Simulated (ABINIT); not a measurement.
# SiC (F-43m): G0W0 in ABINIT against the wavefunction cutoff in GW

How does the gap of SiC (F-43m) converge in the wavefunction cutoff in GW?

Method: PBE and many-body steps on it, plane waves, in ABINIT 10.8.3.

**1. The starting structure**

Symmetry: F-43m, No. 216, cubic system. Conventional cell: a = 4.358 Å, b = 4.358 Å, c = 4.358 Å, α = 90.00°, β = 90.00°, γ = 90.00°. Nearest to Si lie 4 C at 1.89 Å. Nearest to C lie 4 Si at 1.89 Å. Farther neighbours are not listed.

The cell and positions come from the Crystallography Open Database and are kept as given unless a step says otherwise.

**2. Screening, 6×6×6 mesh, 19 bands, screening to 130.6 eV**

This step: ABINIT 10.8.3; RPA screening on PBE, plane waves, norm-conserving pseudopotentials.

The RPA dielectric matrix is built and inverted for each q.

Contents of run.abi:

```
acell 3*1.0 Angstrom
rprim 
  -0.000000000000 2.179000000000 2.179000000000
  2.179000000000 -0.000000000000 2.179000000000
  2.179000000000 2.179000000000 -0.000000000000
ntypat 2
znucl 14 6
natom 2
typat 1 2
xred 
  0.000000000000 0.000000000000 0.000000000000
  0.250000000000 0.250000000000 0.250000000000
pp_dirpath "pseudos"
pseudos "Si.upf, C.upf"
ecut 37
ngkpt 6 6 6
nshiftk 1
shiftk 0 0 0
kptopt 1
chksymbreak 0
istwfk *1
occopt 1
irdwfk 1
optdriver 3
nband 19
ecuteps 4.8
inclvkb 2
awtr 1
symchi 1
ecutwfn 11.1
indata_prefix "in"
outdata_prefix "out"
tmpdata_prefix "tmp"
```

Started as:

```bash
$ OMP_NUM_THREADS=1 mpirun -n 4 abinit run.abi > log
```

Output:

```text
.Version 10.8.3 of ABINIT. v10.8.2 released Aug 2026.

 Symmetries : space group F-4 3 m (#216); Bravais cF (face-center cubic)
[... echo of the input left out ...]
== DATASET  1 ==================================================================
-   mpi_nproc: 4, omp_nthreads: 1 (-1 if OMP is not activated)

--- !DatasetInfo
iteration_state: {dtset: 1, }
dimensions: {natom: 2, nkpt: 16, mband: 19, nsppol: 1, nspinor: 1, nspden: 1, mpw: 262, }
cutoff_energies: {ecut:  11.1, pawecutdg:  -1.0, }
electrons: {nelect:   8.00000000E+00, charge:   0.00000000E+00, occopt:   1.00000000E+00, tsmear:   1.00000000E-02, }

 SCREENING: Calculation of the susceptibility and dielectric matrices

 Based on a program developped by R.W. Godby, V. Olevano, G. Onida, and L. Reining.
 Incorporated in ABINIT by V. Olevano, G.-M. Rignanese, and M. Torrent.
.Using double precision arithmetic ; gwpc =  8

[... cell and pseudopotentials left out ...]
--------------------------------------------------------------------------------

 ==== K-mesh for the wavefunctions ====
 Number of points in the irreducible wedge :    16
[... list of points left out ...]
 Together with 24 symmetry operations and time-reversal symmetry
 yields   216 points in the full Brillouin Zone.

 ==== Q-mesh for the screening function ====
 Number of points in the irreducible wedge :    16
[... list of points left out ...]
 Together with 24 symmetry operations and time-reversal symmetry
 yields   216 points in the full Brillouin Zone.

 setmesh: FFT mesh size selected  =    15x   15x   15
          total number of points  =         3375

 vcoul_init : cutoff-mode = AUXILIARY_FUNCTION
 q-points for optical limit:   1
     1)      0.000010    0.000020    0.000030

- screening: taking advantage of time-reversal symmetry
- Maximum band index for partially occupied states nbvw = 4
- Remaining bands to be divided among processors   nbcw = 15
- Number of bands treated by each node ~3

 Number of electrons calculated from density =    7.9868; Expected =    8.0000
 average of density, n =  0.057197
 r_s =    1.6101
 omega_plasma =   23.0697 [eV]

 calculating chi0 at frequencies [eV] :
  1    0.000000E+00    0.000000E+00
  2    0.000000E+00    2.306973E+01

--------------------------------------------------------------------------------
  q-point number  1        q = ( 0.000000, 0.000000, 0.000000) [r.l.u.]
--------------------------------------------------------------------------------
[... chi0 elements left out ...]
 For q-point:  0.000010 0.000020 0.000030
  dielectric constant =   7.1552
  dielectric constant without local fields =   7.8126

  Average fulfillment of the sum rule on Im[epsilon] for q-point    1 :     39.55  [%]
[... wings left out ...]
  q-point number  2        q = ( 0.166667, 0.000000, 0.000000) [r.l.u.]
--------------------------------------------------------------------------------
[... chi0 elements left out ...]
  Average fulfillment of the sum rule on Im[epsilon] for q-point    2 :     80.11  [%]

 [... 14 further q-points ...]
```

Wall time 2.4 s (4 MPI ranks of Arm Neoverse V2, shared host); peak memory 0.07 GiB; 9.5 s of CPU time.

This step gave:

| Quantity | Value |
| --- | --- |
| ε∞ with local fields, on this mesh, along the program's q direction | 7.155 |
| the same without local fields | 7.813 |
| plasma frequency | 23.07 eV |
| plane waves in the screening matrix | 65 |

Local fields lower ε∞ by 8 %.

**3. 11.1 Ha**

This step: G0W0 on PBE, plane waves, norm-conserving pseudopotentials.

Changes to run.abi since step 2:

```diff
@@ -23,8 +23,17 @@
 irdwfk 1
-optdriver 3
+optdriver 4
 nband 19
+gwcalctyp 0
+ecutsigx 11.1
+symsigma 1
+nkptgw 2
+kptgw 
+  0.0000000000 0.0000000000 0.0000000000
+  0.5000000000 0.5000000000 0.0000000000
+bdgw 
+  2 8
+  3 6
 ecuteps 4.8
-inclvkb 2
-awtr 1
-symchi 1
+irdscr 1
+ppmodel 1
 ecutwfn 11.1
```

Output:

```text
.Version 10.8.3 of ABINIT. v10.8.2 released Aug 2026.

 Symmetries : space group F-4 3 m (#216); Bravais cF (face-center cubic)
[... echo of the input left out ...]
== DATASET  1 ==================================================================
-   mpi_nproc: 4, omp_nthreads: 1 (-1 if OMP is not activated)

--- !DatasetInfo
iteration_state: {dtset: 1, }
dimensions: {natom: 2, nkpt: 16, mband: 19, nsppol: 1, nspinor: 1, nspden: 1, mpw: 262, }
cutoff_energies: {ecut:  11.1, pawecutdg:  -1.0, }
electrons: {nelect:   8.00000000E+00, charge:   0.00000000E+00, occopt:   1.00000000E+00, tsmear:   1.00000000E-02, }

 SIGMA: Calculation of the GW corrections

 Based on a program developped by R.W. Godby, V. Olevano, G. Onida, and L. Reining.
 Incorporated in ABINIT by V. Olevano, G.-M. Rignanese, and M. Torrent.
.Using double precision arithmetic ; gwpc =  8

[... cell and pseudopotentials left out ...]
--------------------------------------------------------------------------------

 ==== K-mesh for the wavefunctions ====
 Number of points in the irreducible wedge :    16
[... list of points left out ...]
 Together with 24 symmetry operations and time-reversal symmetry
 yields   216 points in the full Brillouin Zone.

 ==== Q-mesh for screening function ====
 Number of points in the irreducible wedge :    16
[... list of points left out ...]
 Together with 24 symmetry operations and time-reversal symmetry
 yields   216 points in the full Brillouin Zone.

 vcoul_init : cutoff-mode = AUXILIARY_FUNCTION
 q-points for optical limit:   1
     1)      0.000010    0.000020    0.000030
 setmesh: FFT mesh size selected  =    18x   18x   18
          total number of points  =         5832

 Number of electrons calculated from density =    7.9868; Expected =    8.0000
 average of density, n =  0.057197
 r_s =    1.6101
 omega_plasma =   23.0697 [eV]

 === KS Band Gaps ===
  >>>> For spin  1
   Minimum direct gap =   4.5530 [eV], located at k-point      :   0.5000  0.5000  0.0000
   Fundamental gap    =   1.3613 [eV], Top of valence bands at :   0.0000  0.0000  0.0000
                                       Bottom of conduction at :   0.5000  0.5000  0.0000
 SIGMA fundamental parameters:
 PLASMON POLE MODEL  1
 number of plane-waves for SigmaX                  259
 number of plane-waves for SigmaC and W             65
 number of plane-waves for wavefunctions           259
 number of bands                                    19
 number of independent spin polarizations            1
 number of spinorial components                      1
 number of k-points in IBZ                          16
 number of q-points in IBZ                          16
 number of symmetry operations                      24
 number of k-points in BZ                          216
 number of q-points in BZ                          216
 number of frequencies for dSigma/dE                 9
 frequency step for dSigma/dE [eV]                0.25
 number of omega for Sigma on real axis              0
 max omega for Sigma on real axis  [eV]           0.00
 zcut for avoiding poles [eV]                     0.10

 EPSILON^-1 parameters (SCR file):
 dimension of the eps^-1 matrix on file             65
 dimension of the eps^-1 matrix used                65
 number of plane-waves for wavefunctions           259
 number of bands                                    19
 number of q-points in IBZ                          16
 number of frequencies                               2
 number of real frequencies                          1
 number of imag frequencies                          1

 matrix elements of self-energy operator (all in [eV])

 Perturbative Calculation

--- !SelfEnergy_ee
iteration_state: {dtset: 1, }
kpoint     : [   0.000,    0.000,    0.000, ]
spin       : 1
KS_gap     :    6.223
QP_gap     :    7.021
Delta_QP_KS:    0.798
data: !SigmaeeData |
     Band     E0 <VxcDFT>   SigX SigC(E0)      Z dSigC/dE  Sig(E)    E-E0       E
        2   6.835 -14.886 -17.474   2.805   0.800  -0.249 -14.712   0.174   7.009
        3   6.835 -14.886 -17.474   2.805   0.800  -0.249 -14.712   0.174   7.009
        4   6.835 -14.886 -17.474   2.805   0.800  -0.249 -14.712   0.174   7.009
        5  13.058 -13.120  -7.489  -4.409   0.796  -0.256 -12.148   0.972  14.031
        6  14.146 -11.323  -5.825  -4.314   0.811  -0.233 -10.363   0.960  15.106
        7  14.146 -11.323  -5.825  -4.314   0.811  -0.233 -10.363   0.960  15.106
        8  14.146 -11.323  -5.825  -4.314   0.811  -0.233 -10.363   0.960  15.106

--- !SelfEnergy_ee
iteration_state: {dtset: 1, }
kpoint     : [   0.500,    0.500,    0.000, ]
spin       : 1
KS_gap     :    4.553
QP_gap     :    5.494
Delta_QP_KS:    0.941
data: !SigmaeeData |
     Band     E0 <VxcDFT>   SigX SigC(E0)      Z dSigC/dE  Sig(E)    E-E0       E
        3   3.643 -13.543 -17.373   3.454   0.788  -0.270 -13.839  -0.295   3.348
        4   3.643 -13.543 -17.373   3.454   0.788  -0.270 -13.839  -0.295   3.348
        5   8.196 -10.483  -6.362  -3.338   0.824  -0.213  -9.837   0.645   8.842
        6  11.168 -10.759  -5.956  -3.725   0.828  -0.208  -9.866   0.893  12.061

== END DATASET(S) ==============================================================
================================================================================

 -outvars: echo values of variables after computation  --------
           etotal      0.0000000000E+00
            nband          19
             nkpt          16
          spgroup         216
 [... the other variables as echoed above ...]

 Calculation completed.
```

It took 1.7 s on 4 MPI ranks; peak memory 0.07 GiB.

This step gave:

* G0W0 gap on the points computed: 1.833 eV
* starting gap on the mesh: 1.361 eV
* k of the valence top: 0, 0, 0
* k of the conduction bottom: 0.5, 0.5, 0
* Z at the valence top: 0.8
* Z at the conduction bottom: 0.824
* least direct G0W0 gap on the computed points: 5.494 eV

**4. Screening, 6×6×6 mesh, 19 bands, screening to 130.6 eV**

This step: RPA screening on PBE, plane waves, norm-conserving pseudopotentials.

Changes to run.abi since step 3:

```diff
@@ -23,18 +23,9 @@
 irdwfk 1
-optdriver 4
+optdriver 3
 nband 19
-gwcalctyp 0
-ecutsigx 11.1
-symsigma 1
-nkptgw 2
-kptgw 
-  0.0000000000 0.0000000000 0.0000000000
-  0.5000000000 0.5000000000 0.0000000000
-bdgw 
-  2 8
-  3 6
 ecuteps 4.8
-irdscr 1
-ppmodel 1
-ecutwfn 11.1
+inclvkb 2
+awtr 1
+symchi 1
+ecutwfn 18.5
 indata_prefix "in"
```

Output:

```text
.Version 10.8.3 of ABINIT. v10.8.2 released Aug 2026.

 Symmetries : space group F-4 3 m (#216); Bravais cF (face-center cubic)
[... echo of the input left out ...]
== DATASET  1 ==================================================================
-   mpi_nproc: 4, omp_nthreads: 1 (-1 if OMP is not activated)

--- !DatasetInfo
iteration_state: {dtset: 1, }
dimensions: {natom: 2, nkpt: 16, mband: 19, nsppol: 1, nspinor: 1, nspden: 1, mpw: 544, }
cutoff_energies: {ecut:  18.5, pawecutdg:  -1.0, }
electrons: {nelect:   8.00000000E+00, charge:   0.00000000E+00, occopt:   1.00000000E+00, tsmear:   1.00000000E-02, }

 SCREENING: Calculation of the susceptibility and dielectric matrices

 Based on a program developped by R.W. Godby, V. Olevano, G. Onida, and L. Reining.
 Incorporated in ABINIT by V. Olevano, G.-M. Rignanese, and M. Torrent.
.Using double precision arithmetic ; gwpc =  8

[... cell and pseudopotentials left out ...]
--------------------------------------------------------------------------------

 ==== K-mesh for the wavefunctions ====
 Number of points in the irreducible wedge :    16
[... list of points left out ...]
 Together with 24 symmetry operations and time-reversal symmetry
 yields   216 points in the full Brillouin Zone.

 ==== Q-mesh for the screening function ====
 Number of points in the irreducible wedge :    16
[... list of points left out ...]
 Together with 24 symmetry operations and time-reversal symmetry
 yields   216 points in the full Brillouin Zone.

 setmesh: FFT mesh size selected  =    18x   18x   18
          total number of points  =         5832

 vcoul_init : cutoff-mode = AUXILIARY_FUNCTION
 q-points for optical limit:   1
     1)      0.000010    0.000020    0.000030

- screening: taking advantage of time-reversal symmetry
- Maximum band index for partially occupied states nbvw = 4
- Remaining bands to be divided among processors   nbcw = 15
- Number of bands treated by each node ~3

 Number of electrons calculated from density =    7.9983; Expected =    8.0000
 average of density, n =  0.057280
 r_s =    1.6093
 omega_plasma =   23.0864 [eV]

 calculating chi0 at frequencies [eV] :
  1    0.000000E+00    0.000000E+00
  2    0.000000E+00    2.308641E+01

--------------------------------------------------------------------------------
  q-point number  1        q = ( 0.000000, 0.000000, 0.000000) [r.l.u.]
--------------------------------------------------------------------------------
[... chi0 elements left out ...]
 For q-point:  0.000010 0.000020 0.000030
  dielectric constant =   7.0913
  dielectric constant without local fields =   7.7450

  Average fulfillment of the sum rule on Im[epsilon] for q-point    1 :     39.70  [%]
[... wings left out ...]
  q-point number  2        q = ( 0.166667, 0.000000, 0.000000) [r.l.u.]
--------------------------------------------------------------------------------
[... chi0 elements left out ...]
  Average fulfillment of the sum rule on Im[epsilon] for q-point    2 :     80.23  [%]

 [... 14 further q-points ...]
```

The job ended after 3.5 s (4 MPI ranks; peak memory 0.29 GiB; 14 s of CPU time).

Numbers from this step:

```
ε∞ with local fields, on this mesh, along the program's q direction : 7.091
the same without local fields                                       : 7.745
plasma frequency                                                    : 23.09 eV
plane waves in the screening matrix                                 : 65
```

**5. 18.5 Ha**

The self-energy is evaluated for the states that the input lists, and the levels follow from it, in one-shot runs by the linearised quasiparticle equation.

This step: G0W0 on PBE, plane waves, norm-conserving pseudopotentials.

Changes to run.abi since step 4:

```diff
@@ -23,8 +23,17 @@
 irdwfk 1
-optdriver 3
+optdriver 4
 nband 19
+gwcalctyp 0
+ecutsigx 18.5
+symsigma 1
+nkptgw 2
+kptgw 
+  0.0000000000 0.0000000000 0.0000000000
+  0.5000000000 0.5000000000 0.0000000000
+bdgw 
+  2 8
+  3 6
 ecuteps 4.8
-inclvkb 2
-awtr 1
-symchi 1
+irdscr 1
+ppmodel 1
 ecutwfn 18.5
```

Output:

```text
.Version 10.8.3 of ABINIT. v10.8.2 released Aug 2026.

 Symmetries : space group F-4 3 m (#216); Bravais cF (face-center cubic)
[... echo of the input left out ...]
== DATASET  1 ==================================================================
-   mpi_nproc: 4, omp_nthreads: 1 (-1 if OMP is not activated)

--- !DatasetInfo
iteration_state: {dtset: 1, }
dimensions: {natom: 2, nkpt: 16, mband: 19, nsppol: 1, nspinor: 1, nspden: 1, mpw: 544, }
cutoff_energies: {ecut:  18.5, pawecutdg:  -1.0, }
electrons: {nelect:   8.00000000E+00, charge:   0.00000000E+00, occopt:   1.00000000E+00, tsmear:   1.00000000E-02, }

 SIGMA: Calculation of the GW corrections

 Based on a program developped by R.W. Godby, V. Olevano, G. Onida, and L. Reining.
 Incorporated in ABINIT by V. Olevano, G.-M. Rignanese, and M. Torrent.
.Using double precision arithmetic ; gwpc =  8

[... cell and pseudopotentials left out ...]
--------------------------------------------------------------------------------

 ==== K-mesh for the wavefunctions ====
 Number of points in the irreducible wedge :    16
[... list of points left out ...]
 Together with 24 symmetry operations and time-reversal symmetry
 yields   216 points in the full Brillouin Zone.

 ==== Q-mesh for screening function ====
 Number of points in the irreducible wedge :    16
[... list of points left out ...]
 Together with 24 symmetry operations and time-reversal symmetry
 yields   216 points in the full Brillouin Zone.

 vcoul_init : cutoff-mode = AUXILIARY_FUNCTION
 q-points for optical limit:   1
     1)      0.000010    0.000020    0.000030
 setmesh: FFT mesh size selected  =    24x   24x   24
          total number of points  =        13824

 Number of electrons calculated from density =    7.9983; Expected =    8.0000
[...]
number of omega for Sigma on real axis              0
 max omega for Sigma on real axis  [eV]           0.00
 zcut for avoiding poles [eV]                     0.10

 EPSILON^-1 parameters (SCR file):
 dimension of the eps^-1 matrix on file             65
 dimension of the eps^-1 matrix used                65
 number of plane-waves for wavefunctions           531
 number of bands                                    19
 number of q-points in IBZ                          16
 number of frequencies                               2
 number of real frequencies                          1
 number of imag frequencies                          1

 matrix elements of self-energy operator (all in [eV])

 Perturbative Calculation

--- !SelfEnergy_ee
iteration_state: {dtset: 1, }
kpoint     : [   0.000,    0.000,    0.000, ]
spin       : 1
KS_gap     :    6.223
QP_gap     :    7.080
Delta_QP_KS:    0.857
data: !SigmaeeData |
     Band     E0 <VxcDFT>   SigX SigC(E0)      Z dSigC/dE  Sig(E)    E-E0       E
        2   6.835 -14.934 -17.567   2.800   0.799  -0.252 -14.801   0.134   6.969
        3   6.835 -14.934 -17.567   2.800   0.799  -0.252 -14.801   0.134   6.969
        4   6.835 -14.934 -17.567   2.800   0.799  -0.252 -14.801   0.134   6.969
[...]
--- !SelfEnergy_ee
iteration_state: {dtset: 1, }
kpoint     : [   0.500,    0.500,    0.000, ]
spin       : 1
KS_gap     :    4.553
QP_gap     :    5.525
Delta_QP_KS:    0.972
data: !SigmaeeData |
     Band     E0 <VxcDFT>   SigX SigC(E0)      Z dSigC/dE  Sig(E)    E-E0       E
[...]
5   8.196 -10.502  -6.371  -3.338   0.824  -0.213  -9.849   0.654   8.850
        6  11.168 -10.770  -5.960  -3.727   0.828  -0.208  -9.874   0.896  12.065

== END DATASET(S) ==============================================================
================================================================================

 -outvars: echo values of variables after computation  --------
           etotal      0.0000000000E+00
            nband          19
             nkpt          16
          spgroup         216
 [... the other variables as echoed above ...]

 Calculation completed.
```

Elapsed: 1.9 s, on 4 MPI ranks; peak memory 0.08 GiB.

This step gave:

```
G0W0 gap on the points computed              : 1.881 eV
starting gap on the mesh                     : 1.361 eV
k of the valence top                         : 0, 0, 0
k of the conduction bottom                   : 0.5, 0.5, 0
Z at the valence top                         : 0.799
Z at the conduction bottom                   : 0.824
least direct G0W0 gap on the computed points : 5.525 eV
```

The gap on the mesh goes from 1.36 eV to 1.88 eV, a correction of +0.52 eV.

[end of part 1 of 2]

[Paths, hosts, dates, memory and timing lines, banners, echoed tables and standing remarks are left out of the program output.]

[Logs are printed without paths, hosts, clocks, repeated set-up lines and the standing remarks that a program may print on its own settings, such as how far it seeks lower states.]

[Runs of the session that timed out or met a known fault of the program may be left out.]

[Hosts, paths, dates, database ids (printed as entryN), source tags and the programs' standing remarks are cut or masked in the printed files.]

[G0W0 gaps are taken among the corrected bands and points alone; a level outside them can change the order at an edge.]

[Where the unnamed code stands beside ABINIT at settings called matched, ABINIT's density can come from a denser mesh and the files from another edition; pairs whose starting gaps differed by over 0.03 eV were left out, so agreement reads better than it is.]
